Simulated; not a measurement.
## Work function of Ni(100): what the settings cost and change

Aim: the work function of Ni(100) across levels of theory at one geometry.

Calculated with an electronic-structure code; plane-wave DFT, PBE, built-in PAW, in the first sound run; inputs show where later runs differ.

Experimental background.

“Anisotropic work function of elemental crystals” (2019, arxiv:1902.07811) quotes from earlier work for Ni (clean (100) face, a compiled value): work function (clean (100) face, a compiled value) 5.17 eV.

Most raw output is cut from this account.

## 1. Starting point

The cell holds 7 atoms: 7 Ni. Its edges and angles: a = 2.489 Å, b = 2.489 Å, c = 28.560 Å, α = 90.0°, β = 90.0°, γ = 90.0°. Vacuum lies along c.

## 2. Slab, setting PBE, built-in PAW (420 eV)

A work function rests on the faint tail of the density, so the SCF threshold is tight. PBE on the default files comes first; the next runs keep the geometry and change functional or files, each at the cutoff that its files recommend; a relaxation and, for heavy metals, spin-orbit coupling close the ladder.

Input file input.yaml:

```yaml
crystal:
  lattice:
    - [2.4890158698, 0.0, 0.0]
    - [0.0, 2.4890158698, 0.0]
    - [0.0, 0.0, 28.56]
  atoms:
    - { symbol: Ni, position: [0.0, 0.0, 0.3151260504], spin: 0.7 }
    - { symbol: Ni, position: [0.5, 0.5, 0.3767507003], spin: 0.7 }
    - { symbol: Ni, position: [0.0, 0.0, 0.4383753501], spin: 0.7 }
    - { symbol: Ni, position: [0.5, 0.5, 0.5], spin: 0.7 }
    - { symbol: Ni, position: [0.0, 0.0, 0.5616246499], spin: 0.7 }
    - { symbol: Ni, position: [0.5, 0.5, 0.6232492997], spin: 0.7 }
    - { symbol: Ni, position: [0.0, 0.0, 0.6848739496], spin: 0.7 }
magnetization:
  spin_polarized: true
kpoints:
  mp_grid: { grid: [16, 16, 1] }
hamiltonian:
  xc: pbe
scf:
  occupations: { method: fermi_dirac, width: 0.1 }
  convergence: { dr2_threshold: 1.0e-09 }
efield:
  axis: 3
  dipole_correction: true
  ramp_position: 0.97
  ramp_width: 0.06
output:
  write_potential: true
  write_density: true
  volumetric_format: npy
  elf: true
```

Command:

```console
dft run input.yaml --threads 4 --pin off --max-ram 6144MiB --backend cpu --events-out ev --progress --plain --runs-dir out
```

Elapsed: 54 s, on 4 threads of Intel Xeon Platinum 8488C (Sapphire Rapids), shared host; peak memory 1.5 GiB; 3.5 min of CPU time.

This step gave:

| Quantity | Value |
| --- | --- |
| energy at zero smearing | -40876.2834 eV |
| total moment | 4.624 μB |
| site moments | 0.7656, 0.6830, 0.6717, 0.6510, 0.6717, 0.6830, 0.7656 μB |
| work function, upper face | 4.909 eV |

Running mean over 1.76 Å of the planar mean; the ramp of the sawtooth is left out. Electron's electrostatic potential energy less the Fermi level against z:

```csv
z (Å),electron's electrostatic potential energy less the Fermi level (eV)
3.5,4.91
4.0,4.91
4.5,4.91
5.0,4.91
5.5,4.90
6.0,4.87
6.5,4.77
7.0,4.41
7.5,2.94
8.0,-1.70
8.5,-7.39
9.0,-9.86
9.5,-10.2
10.0,-10.3
10.5,-10.3
11.0,-10.4
11.5,-10.4
12.0,-10.4
12.5,-10.4
13.0,-10.4
13.5,-10.4
14.0,-10.4
14.5,-10.4
15.0,-10.4
15.5,-10.4
16.0,-10.4
16.5,-10.4
17.0,-10.4
17.5,-10.4
18.0,-10.3
18.5,-10.3
19.0,-10.2
19.5,-9.96
20.0,-7.87
20.5,-2.43
21.0,2.59
21.5,4.32
22.0,4.75
22.5,4.86
23.0,4.90
23.5,4.91
24.0,4.91
24.5,4.91
25.0,4.91
```

Site moment by atom:

```csv
atom,site moment (μB)
Ni1,0.766
Ni2,0.683
Ni3,0.672
Ni4,0.651
Ni5,0.672
Ni6,0.683
Ni7,0.766
```

Spin density in the ca plane at fractional y = 0.000, with atoms of Ni within 0.2 Å of it.

Ten even steps from '0' (0.0 e/Å³) to '9' (2.3 e/Å³), each cell a mean:
```
15500000001630000000361000000055100000000000
01100000000100000000010000000011000000000000
00000000000000000000000000000000000000000000
00000000000000000000000000000000000000000000
00000000000000000000000000000000000000000000
00000000000000000000000000000000000000000000
03300000001320000000231000000033000000000000
18710000002940000000492000000178100000000000
```
Columns run along c (16.0 Å, from fractional 0.30 to 0.86 of the cell), rows up along a (2.5 Å). Atoms in or near the plane, at fractional coordinates: Ni at (0.32, 0.00), Ni at (0.44, 0.00), Ni at (0.56, 0.00), Ni at (0.68, 0.00).

Electrostatic potential energy in the ca plane at fractional y = 0.000, with atoms of Ni within 0.2 Å of it. With pseudopotentials it is smooth inside the atoms' cores, unlike the true potential.

Ten even steps from '0' (-65 eV) to '9' (10 eV), each cell a mean:
```
30048999962015899985102699998400389999999999
63368999985347999997435899998633689999999999
87789999998789999999878999999877899999999999
99999999999999999999999999999999999999999999
98899999998889999999888999999988999999999999
75579999986458999998546899999755799999999999
41148999973126999996213799998411489999999999
20038999961004899984001699998300279999999999
```
Columns run along c (16.0 Å, from fractional 0.30 to 0.86 of the cell; values clipped at the 3rd and 97th percentile), rows up along a (2.5 Å). Atoms in or near the plane, at fractional coordinates: Ni at (0.32, 0.00), Ni at (0.44, 0.00), Ni at (0.56, 0.00), Ni at (0.68, 0.00).

Valence density in the ca plane at fractional y = 0.000, with atoms of Ni within 0.2 Å of it. It is the smooth field of the valence electrons, not physical close to the nuclei.

Ten steps, logarithmic in the rise over the least value, from '0' (0 e/Å³) to '9' (48 e/Å³), each cell a mean:
```
58851000126873100013786210001588510000000000
35531000013542100012453100001355300000000000
11110000011211000001121100000111100000000000
01100011001110011100111001100011000000000000
01110011001111001001111001100111000000000000
23321000012431100011342100001233200000000000
47741000025863100013685200001477410000000000
69951000137984100014897310001599610000000000
```
Columns run along c (16.0 Å, from fractional 0.30 to 0.86 of the cell), rows up along a (2.5 Å). Atoms in or near the plane, at fractional coordinates: Ni at (0.32, 0.00), Ni at (0.44, 0.00), Ni at (0.56, 0.00), Ni at (0.68, 0.00).

The work function is 4.909 eV.

## 3. Run

This step: plane-wave DFT, LDA, built-in PAW.

Changes to input.yaml since step 2:

```diff
@@ -18,3 +18,3 @@
 hamiltonian:
-  xc: pbe
+  xc: lda
 scf:
@@ -31,2 +31 @@
   volumetric_format: npy
-  elf: true
```

Run time: 81 s. Hardware: 4 threads; peak memory 1.5 GiB.

The work function is 5.268 eV, +0.358 eV from the run “PBE, built-in PAW (420 eV)”, at 1.4 times its CPU time.

## 4. Slab

This step: plane-wave DFT, PBEsol, built-in PAW.

Changes to input.yaml since step 3:

```diff
@@ -18,3 +18,3 @@
 hamiltonian:
-  xc: lda
+  xc: pbesol
 scf:
```

The job ended after 57 s (4 threads; peak memory 1.5 GiB).

The work function is 5.022 eV, +0.113 eV from the run “PBE, built-in PAW (420 eV)”, at 1.1 times its CPU time.

## 5. Slab

This step: plane-wave DFT, RPBE, built-in PAW.

Changes to input.yaml since step 4:

```diff
@@ -18,3 +18,3 @@
 hamiltonian:
-  xc: pbesol
+  xc: rpbe
 scf:
```

It took 54 s on 4 threads; peak memory 1.5 GiB; 3.5 min of CPU time.

The work function is 4.737 eV, -0.172 eV from the run “PBE, built-in PAW (420 eV)”, at 1.00 times its CPU time.

## 6. Slab

This step: plane-wave DFT, r2SCAN, built-in PAW.

Changes to input.yaml since step 5:

```diff
@@ -18,3 +18,3 @@
 hamiltonian:
-  xc: rpbe
+  xc: r2scan
 scf:
```

The job ended after 2.4 min (4 threads; peak memory 2.1 GiB).

The work function is 4.943 eV, +0.034 eV from the run “PBE, built-in PAW (420 eV)”, at 2.7 times its CPU time.

## 7. Run

This step: plane-wave DFT, PBE, JTH PAW.

Changes to input.yaml since step 6:

```diff
@@ -18,3 +18,4 @@
 hamiltonian:
-  xc: r2scan
+  xc: pbe
+  pseudopotentials: { kind: paw, source: jth }
 scf:
```

Elapsed: 1.5 s, on 4 threads; peak memory 0.41 GiB.

The program refused the input before any cycle.

## 8. Run

This step: plane-wave DFT, PBE, norm-conserving.

Changes to input.yaml since step 7:

```diff
@@ -19,3 +19,3 @@
   xc: pbe
-  pseudopotentials: { kind: paw, source: jth }
+  pseudopotentials: { kind: nc }
 scf:
```

The job ended after 4.4 min (4 threads; peak memory 4.2 GiB).

The work function is 4.896 eV, -0.014 eV from the run “PBE, built-in PAW (420 eV)”, at 5.0 times its CPU time.

## 9. Run

This step: plane-wave DFT, LDA, norm-conserving.

Changes to input.yaml since step 8:

```diff
@@ -18,3 +18,3 @@
 hamiltonian:
-  xc: pbe
+  xc: lda
   pseudopotentials: { kind: nc }
```

The job ended after 4.7 min (4 threads; peak memory 3.9 GiB; 19 min of CPU time).

The work function is 5.254 eV, +0.345 eV from the run “PBE, built-in PAW (420 eV)”, at 5.3 times its CPU time.

## 10. Slab, setting PBE, all layers relaxed

This step: plane-wave DFT, PBE, built-in PAW.

Changes to input.yaml since step 9:

```diff
@@ -18,4 +18,3 @@
 hamiltonian:
-  xc: lda
-  pseudopotentials: { kind: nc }
+  xc: pbe
 scf:
@@ -28,2 +27,5 @@
   ramp_width: 0.06
+relax:
+  f_tol: 0.01
+  max_steps: 40
 output:
```

Run time: 2.4 min. Hardware: 4 threads; peak memory 1.2 GiB.

The relaxation took 4 steps and lowered the energy by 0.021 eV; the largest force on the free atoms ends at 8.0e-5 eV/Å.

The work function is 4.906 eV, -0.003 eV from the run “PBE, built-in PAW (420 eV)”, at 2.7 times its CPU time.

## 11. Comparing the runs

Times are for 4 threads of Intel Xeon Platinum 8488C (Sapphire Rapids), shared host. The runs compared:

```csv
no.,setting,"work function, upper face (eV)",time,memory (GiB)
1,"PBE, built-in PAW (420 eV)",4.909,54 s,1.5
2,"LDA, built-in PAW (420 eV)",5.268,81 s,1.5
3,"PBEsol, built-in PAW (420 eV)",5.022,57 s,1.5
4,"RPBE, built-in PAW (420 eV)",4.737,54 s,1.5
5,"r2SCAN, built-in PAW (500 eV)",4.943,2.4 min,2.1
6,"PBE, norm-conserving (1400 eV)",4.896,4.4 min,4.2
7,"LDA, norm-conserving (1333 eV)",5.254,4.7 min,3.9
8,"PBE, all layers relaxed",4.906,2.4 min,1.2
```

## 12. Varying the input

An input spoilt on purpose, to show how the run answers: it repeats the earlier run “PBE, built-in PAW (420 eV)” with scf.mixing to algorithm: broyden, beta: 0.95, ndim: 1, preconditioner: none, and scf.max_iter set to 80; its output block differs too.

Changes to input.yaml since step 10:

```diff
@@ -22,2 +22,4 @@
   convergence: { dr2_threshold: 1.0e-09 }
+  mixing: { algorithm: broyden, beta: 0.95, ndim: 1, preconditioner: none }
+  max_iter: 80
 efield:
@@ -27,5 +29,2 @@
   ramp_width: 0.06
-relax:
-  f_tol: 0.01
-  max_steps: 40
 output:
```

The job ended after 10 min (4 threads; peak memory 2 GiB).

Residual by cycle:

cycle, log10 residual and a bar from the least value:
```
        1        1.0 
        3        1.2 #
        4        3.2 #############
        6        5.8 ############################
        7        5.4 ##########################
        9        5.6 ###########################
       10        6.1 ##############################
       12        5.8 ############################
       13        5.1 ########################
       15        5.8 ############################
       16        5.5 ###########################
       18        5.5 ##########################
```

The run was cut off at its time limit.

After 18 cycles the residual stands at 3.1e5.

The fault put into the input: mixing far too strong.

## 13. Summary of results

```json
{
 "work function, PBE, built-in PAW (420 eV)": "4.909 eV",
 "work function, LDA, built-in PAW (420 eV)": "5.268 eV",
 "work function, RPBE, built-in PAW (420 eV)": "4.737 eV",
 "work function, r2SCAN, built-in PAW (500 eV)": "4.943 eV",
 "work function, PBE, all layers relaxed": "4.906 eV"
}
```

In words: PBE on the default files gives 4.91 eV, and the settings tried spread the value from 4.74 to 5.27 eV. At one geometry LDA lies 0.36 eV above PBE. The choice of pseudopotentials moves the PBE value by 0.014 eV. Relaxing the layers changes it by -0.003 eV. The ladder's slabs use the tabulated experimental lattice constant (two decimals; a low-temperature value for the alkali metals). The magnetic order is the one reached from the typed start; other orders were not compared.

Comparison with the measured values:

| quantity | measured | PBE, built-in PAW (420 eV) | LDA, built-in PAW (420 eV) | PBEsol, built-in PAW (420 eV) | RPBE, built-in PAW (420 eV) | r2SCAN, built-in PAW (500 eV) | LDA, norm-conserving (1333 eV) | PBE, all layers relaxed |
| --- | --- | --- | --- | --- | --- | --- | --- | --- |
| work function (clean (100) face, a compiled value) (eV) | 5.17 | 4.91 (-0.26 eV) | 5.27 (+0.10 eV) | 5.02 (-0.15 eV) | 4.74 (-0.43 eV) | 4.94 (-0.23 eV) | 5.25 (+0.08 eV) | 4.91 (-0.26 eV) |

Measured values from arxiv:1902.07811 (2019).

Verdict: For the work function, of the levels listed nearest comes LDA, norm-conserving (1333 eV) (+0.08 eV, good agreement) and farthest RPBE, built-in PAW (420 eV) (-0.43 eV, a clear miss). The grades are ours: good and fair within 3 and 7 % for the work function.

[Logs are printed without paths, hosts, clocks, repeated set-up lines and the standing remarks that a program may print on its own settings, such as how far it seeks lower states.]

[Hosts, paths, dates, database ids (printed as entryN), source tags and the programs' standing remarks are cut or masked in the printed files.]

[Maps of the electrostatic potential energy from the program leave out the sawtooth potential of an applied field or a dipole correction, so their vacuum need not be flat; planar profiles and work functions include it.]
